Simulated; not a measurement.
**Optical response of a layer of Zn2SeS (model structure)**

Aim: how much light one layer of Zn2SeS (model structure) absorbs, and at which energies. The structure is a model built here, which may or may not match a known phase.

Calculated with an electronic-structure code; DFT, PBE, plane-wave PAW, default files, scalar-relativistic, independent-particle optical response without local fields.

This is a report of a sequence of runs, with most program output left out.

## (1) The starting structure

The cell holds 4 atoms: 1 Se, 2 Zn and 1 S. Cell: a = 3.993 Å, b = 3.993 Å, c = 29.613 Å, α = 90.0°, β = 90.0°, γ = 90.0°. The Se of the upper face replaced by S in a single layer of ZnSe. Vacuum lies along c. The height across the vacuum is the one that the program set for its solve, not the one typed.

## (2) Relaxation

Spectra hang on bond lengths, so the cell is first brought to its minimum.

This step: DFT, PBE, plane-wave PAW, default files, scalar-relativistic, relaxation.

Input file input.yaml:

```yaml
crystal:
  lattice:
    - [3.99312767, 0.0, 0.0]
    - [0.0, 3.99312767, 0.0]
    - [0.0, 0.0, 18.9900116]
  atoms:
    - { symbol: Se, position: [0.0, 0.0, 0.42346997] }
    - { symbol: Zn, position: [0.0, 0.5, 0.5] }
    - { symbol: Zn, position: [0.5, 0.0, 0.5] }
    - { symbol: S, position: [0.5, 0.5, 0.57653003] }
  periodic: [true, true, false]
kpoints:
  mp_grid: { grid: [7, 7, 1] }
scf:
  occupations: { method: fermi_dirac, width: 0.05 }
hamiltonian:
  xc: pbe
  pseudopotentials: { kind: paw }
output:
  forces: true
  stress: true
relax:
  f_tol: 0.02
  max_steps: 50
  cell: {}
```

Run with:

```bash
> dft run input.yaml --threads 4 --pin off --max-ram 8192MiB --backend cpu --events-out ev --progress --plain --runs-dir out
```

Wall time 11 s (4 threads of Intel Xeon Platinum 8488C (Sapphire Rapids), shared host); peak memory 0.84 GiB; 42 s of CPU time.

With the open boundary the program solves in a cell lengthened to 29.6 Å along the normal; volumes below are of that cell.

The steps of the relaxation:

| step | energy less that of the first step (eV) | largest force component (eV/Å) | volume (Å³) |
| --- | --- | --- | --- |
| 1 | 0.0000 | 0.8055 | 472.18 |
| 2 | -0.0691 | 0.1953 | 479.30 |
| 3 | -0.0740 | 0.0117 | 483.36 |
| 4 | -0.0741 | 0.0194 | 484.69 |
| 5* | -0.0750 | 0.0198 | 484.69 |

Relaxation steps marked * repeat the geometry before them on a plane-wave basis chosen anew for their cell, so energy and pressure can jump there.

Forces are held to the 8 operations that the run works with; a distortion that breaks them can't arise in this run.

| cell as run | before | after | change |
| --- | --- | --- | --- |
| a (Å) | 3.993 | 4.046 | +1.3 % |
| b (Å) | 3.993 | 4.046 | +1.3 % |

The atoms that moved most (Å, along periodic axes as changes of fractional coordinates times the final cell, across vacuum about the mean position):

| atom | dx | dy | dz | length |
| --- | --- | --- | --- | --- |
| S4 | 0.000 | 0.000 | -0.077 | 0.077 |
| Zn2 | 0.000 | 0.000 | 0.044 | 0.044 |
| Zn3 | 0.000 | 0.000 | 0.044 | 0.044 |
| Se1 | 0.000 | 0.000 | -0.011 | 0.011 |

The relaxation ends with a largest force component of 0.020 eV/Å.

## (3) Ground state and bands

First the ground state: is it a metal or has it a gap?

This step: DFT, PBE, plane-wave PAW, default files, scalar-relativistic, ground state.

Input file input.yaml:

```yaml
crystal:
  lattice:
    - [4.0456670151, 0.0, 0.0]
    - [0.0, 4.0456670151, 0.0]
    - [0.0, 0.0, 29.6132246298]
  atoms:
    - { symbol: Se, position: [0.0, 0.0, 0.2711989188] }
    - { symbol: Zn, position: [0.0, 0.5, 0.3221115148] }
    - { symbol: Zn, position: [0.5, 0.0, 0.3221115148] }
    - { symbol: S, position: [0.5, 0.5, 0.3671139347] }
  periodic: [true, true, false]
kpoints:
  mp_grid: { grid: [7, 7, 1] }
  band_path:
    path: [[0.5, 0.5, 0.0], [0.0, 0.0, 0.0], [0.0, 0.5, 0.0], [0.5, 0.5, 0.0]]
    npoints: 20
scf:
  occupations: { method: fermi_dirac, width: 0.05 }
  n_extra_bands: 8
hamiltonian:
  xc: pbe
  pseudopotentials: { kind: paw }
output:
  forces: true
  stress: true
  populations: true
  write_bands: true
  write_density: true
  write_potential: true
  elf: true
  volumetric_format: npy
```

Wall time 9.9 s (4 threads); peak memory 1.1 GiB; 38 s of CPU time.

This step gave:

| Item | Value |
| --- | --- |
| free energy | -13011.4515 eV |
| Fermi energy | -5.012 eV |
| gap by band count | 2.421 eV |
| electrons | 46 |
| symmetry operations | 8 |
| gap on the k-mesh | 2.421 eV |
| gap on the path | 2.421 eV |
| least direct gap on the path | 2.421 eV |

There is a gap, 2.42 eV on the path, so no carriers' term is needed. The cell is left with forces up to 0.02 eV/Å after its relaxation.

The electronic bands at the labelled points (eV, zero at the Fermi level; v1 is the highest filled band, c1 the lowest empty one):

| point | v4 | v3 | v2 | v1 | c1 | c2 | c3 | c4 |
| --- | --- | --- | --- | --- | --- | --- | --- | --- |
| M | -3.37 | -3.30 | -3.30 | -3.29 | 3.05 | 3.21 | 3.48 | 3.48 |
| halfway | -4.11 | -2.39 | -2.30 | -1.81 | 3.31 | 3.32 | 3.90 | 4.29 |
| Γ | -3.35 | -1.63 | -1.25 | -1.25 | 1.17 | 1.55 | 2.33 | 4.59 |
| halfway | -2.90 | -2.14 | -1.66 | -1.35 | 1.74 | 2.38 | 4.10 | 4.65 |
| X | -2.27 | -2.16 | -2.14 | -1.64 | 2.01 | 2.37 | 4.90 | 5.00 |
| halfway | -3.38 | -3.00 | -2.45 | -2.43 | 3.24 | 3.50 | 3.56 | 3.83 |
| M | -3.37 | -3.30 | -3.30 | -3.29 | 3.05 | 3.21 | 3.48 | 3.48 |

Electrostatic potential energy in the ca plane at fractional y = 0.000, with atoms of Se and Zn within 0.2 Å of it. With pseudopotentials it is smooth inside the atoms' cores, unlike the true potential.

Ten even steps from '0' (-27 eV) to '9' (0 eV), each cell a mean:
```
99999999999999999713531588999999999999999999
99999999999999999851113788899999999999999999
99999999999999999986456656789999999999999999
99999999999999999998875100378999999999999999
99999999999999999999872000068999999999999999
99999999999999999999872000058999999999999999
99999999999999999999874000168999999999999999
99999999999999999987776423689999999999999999
99999999999999999863125777889999999999999999
99999999999999999721321688899999999999999999
99999999999999999714541588999999999999999999
```
Atoms in or near the plane, at fractional coordinates: Se at (0.27, 0.00), Zn at (0.32, 0.50).

ELF in the ca plane at fractional y = 0.000, with atoms of Se and Zn within 0.2 Å of it. It is the smooth field of the valence electrons, not physical close to the nuclei.

Ten even steps from '0' (0.00) to '9' (0.86), each cell a mean:
```
00000000000001368997357752000000000000000000
00000000000001257999888632100000000000000000
00000000000000135789886322110000000000000000
00000000000000012356652111211000000000000000
00000000000000000011221000111000000000000000
00000000000000000000111000111000000000000000
00000000000000001133432100111000000000000000
00000000000000024678874212110000000000000000
00000000000000247899987522100000000000000000
00000000000001358998678742100000000000000000
00000000000001369996137752000000000000000000
```
Atoms in or near the plane, at fractional coordinates: Se at (0.27, 0.00), Zn at (0.32, 0.50).

## (4) Spectrum

With the density converged, the vertical transitions are summed over the zone.

This step: DFT, PBE, plane-wave PAW, default files, scalar-relativistic, independent-particle optical response without local fields.

input.yaml, the sections that differ from step 3:

```yaml
kpoints:
  mp_grid: { grid: [7, 7, 1] }
scf:
  occupations: { method: fixed }
output:
  optics:
    e_range: [0, 20]
    de: 0.05
    sigma: 0.15
    nscf_kmesh: { grid: [12, 12, 1] }
    bands: { spectra_wanted_up_to: 20 }
# crystal, hamiltonian: as in step 3
```

Elapsed: 85 s, on 4 threads; peak memory 2.4 GiB; 5.5 min of CPU time.

Numbers from this step:

```
static polarisability along x                         : 2.571 Å
onset (0.5 % absorbance, or the direct gap if higher) : 2.713 eV
strongest absorbance peak                             : 6.119 eV
peak absorbance                                       : 20.81 %
least direct gap on the mesh                          : 2.421 eV
bands summed                                          : 150
spectra valid up to                                   : 27.40 eV
program's estimate of the k-sum error in Im epsilon   : 0.11 %
electrons in the f-sum                                : 18.58
```

The absorbance of the free sheet, E ∥ x or y has structure finer than the step of the table below, so its rows give means over 1 eV, whole bins alone (the curve runs from 0 to 20 eV). Peaks (eV: height): 4.8: 14.7, 6.1: 20.8, 7.0: 18.8.

Absorbance of the free sheet, E ∥ x or y against photon energy; means over each step:

| photon energy (eV) | absorbance of the free sheet, E ∥ x or y (%) |
| --- | --- |
| 1 | 0 |
| 2 | 0.0100 |
| 3 | 1.74 |
| 4 | 7.68 |
| 5 | 10.6 |
| 6 | 15.3 |
| 7 | 16.0 |
| 8 | 9.39 |
| 9 | 6.37 |
| 10 | 4.26 |
| 11 | 3.36 |
| 12 | 3.13 |
| 13 | 3.02 |
| 14 | 2.21 |
| 15 | 2.22 |
| 16 | 2.44 |
| 17 | 1.97 |
| 18 | 2.01 |
| 19 | 1.86 |

The Im polarisability per area, E ∥ x or y has structure finer than the step of the table below, so its rows give means over 1 eV, whole bins alone (the curve runs from 0 to 20 eV). Peaks (eV: height): 4.7: 5.75, 6.1: 6.88.

The Im polarisability per area, E ∥ x or y by photon energy; means over each step:

photon energy (eV), Im polarisability per area, E ∥ x or y (Å) and a bar:
```
        1       0.00 
        2       0.01 
        3       0.89 ######
        4       3.25 ####################
        5       3.85 ########################
        6       4.82 ##############################
        7       4.36 ###########################
        8       2.05 #############
        9       1.20 ########
       10       0.70 ####
       11       0.50 ###
       12       0.42 ###
       13       0.38 ##
       14       0.25 ##
       15       0.24 #
       16       0.25 ##
       17       0.19 #
       18       0.18 #
       19       0.16 #
```

Table of Re polarisability per area, E ∥ x or y by photon energy:

| photon energy (eV) | Re polarisability per area, E ∥ x or y (Å) |
| --- | --- |
| 0.0 | 2.57 |
| 0.5 | 2.60 |
| 1.0 | 2.68 |
| 1.5 | 2.83 |
| 2.0 | 3.10 |
| 2.5 | 3.66 |
| 3.0 | 4.14 |
| 3.5 | 4.48 |
| 4.0 | 4.81 |
| 4.5 | 3.49 |
| 5.0 | 0.185 |
| 5.5 | 2.12 |
| 6.0 | 2.91 |
| 6.5 | -0.392 |
| 7.0 | -1.50 |
| 7.5 | -2.51 |
| 8.0 | -1.93 |
| 8.5 | -1.85 |
| 9.0 | -1.90 |
| 9.5 | -1.45 |
| 10.0 | -1.24 |
| 10.5 | -1.08 |
| 11.0 | -0.932 |
| 11.5 | -0.853 |
| 12.0 | -0.658 |
| 12.5 | -0.678 |
| 13.0 | -0.735 |
| 13.5 | -0.621 |
| 14.0 | -0.554 |
| 14.5 | -0.489 |
| 15.0 | -0.438 |
| 15.5 | -0.415 |
| 16.0 | -0.366 |
| 16.5 | -0.420 |
| 17.0 | -0.381 |
| 17.5 | -0.328 |
| 18.0 | -0.342 |
| 18.5 | -0.319 |
| 19.0 | -0.307 |
| 19.5 | -0.297 |
| 20.0 | -0.278 |

## (5) Static response with local fields

Perturbation theory gives the static response with local fields and the functional's kernel, and it needs no empty bands.

This step: DFT, PBE, plane-wave PAW, default files, scalar-relativistic, static field response by perturbation theory with local fields.

Edit input.yaml of step 4 so:

```diff
@@ -18,8 +18,2 @@
   pseudopotentials: { kind: paw }
-output:
-  optics:
-    e_range: [0, 20]
-    de: 0.05
-    sigma: 0.15
-    nscf_kmesh: { grid: [12, 12, 1] }
-    bands: { spectra_wanted_up_to: 20 }
+dielectric: {}
```

The job ended after 38 s (4 threads; peak memory 1.7 GiB).

Numbers from this step:

```
static polarisability along x : 2.314 Å
```

Polarisability per area with local fields (Å):

```
2.31 0.00 0.00
0.00 2.31 0.00
0.00 0.00 0.36
```

Diagonal elements. Born, by row:

| atom | Z*xx (e) | Z*yy (e) | Z*zz (e) |
| --- | --- | --- | --- |
| Se1 | -2.183 | -2.183 | -0.168 |
| Zn2 | 2.287 | 2.27 | 0.19 |
| Zn3 | 2.27 | 2.287 | 0.19 |
| S4 | -2.373 | -2.373 | -0.213 |

The principal values of the polarisability per area with local fields are 0.36, 2.31 and 2.31 Å.

## (6) What came out

```
gap on the path                                                   : 2.42 eV
least direct gap on the path                                      : 2.42 eV
static polarisability along x                                     : 2.57 Å
onset (0.5 % absorbance, or the direct gap if higher)             : 2.71 eV
strongest absorbance peak                                         : 6.12 eV
peak absorbance                                                   : 20.8 %
static polarisability along x (static response with local fields) : 2.31 Å
```

**Reading.** At this level (PBE, independent particles) the Zn2SeS sheet has a static in-plane polarisability of 2.57 Å (2.31 Å with local fields) and absorbs 0.0 % of green light at normal incidence. The gap on the path is direct, 2.42 eV. In the base run the highest peak of the absorbance is 20.8 % of normally incident light, at 6.12 eV (E ∥ x, up to 20 eV). With local fields and the functional's kernel the static response is 2.31 against 2.57 for independent particles (-10 %). In the base spectrum excitons and phonon-assisted transitions are missing, and so are local fields; PBE gaps are as a rule too small, which pulls the onset down and the polarisability up. In the base run ε includes the program's bounded estimate of what the bands above those summed add. In the base run the cell is 29.6 Å high, and the in-plane polarisability is (ε − 1) times that height over 4π; a run in another cell uses its own height.

[Logs are printed without paths, hosts, clocks, repeated set-up lines and the standing remarks that a program may print on its own settings, such as how far it seeks lower states.]

[Hosts, paths, dates, database ids (printed as entryN), source tags and the programs' standing remarks are cut or masked in the printed files.]
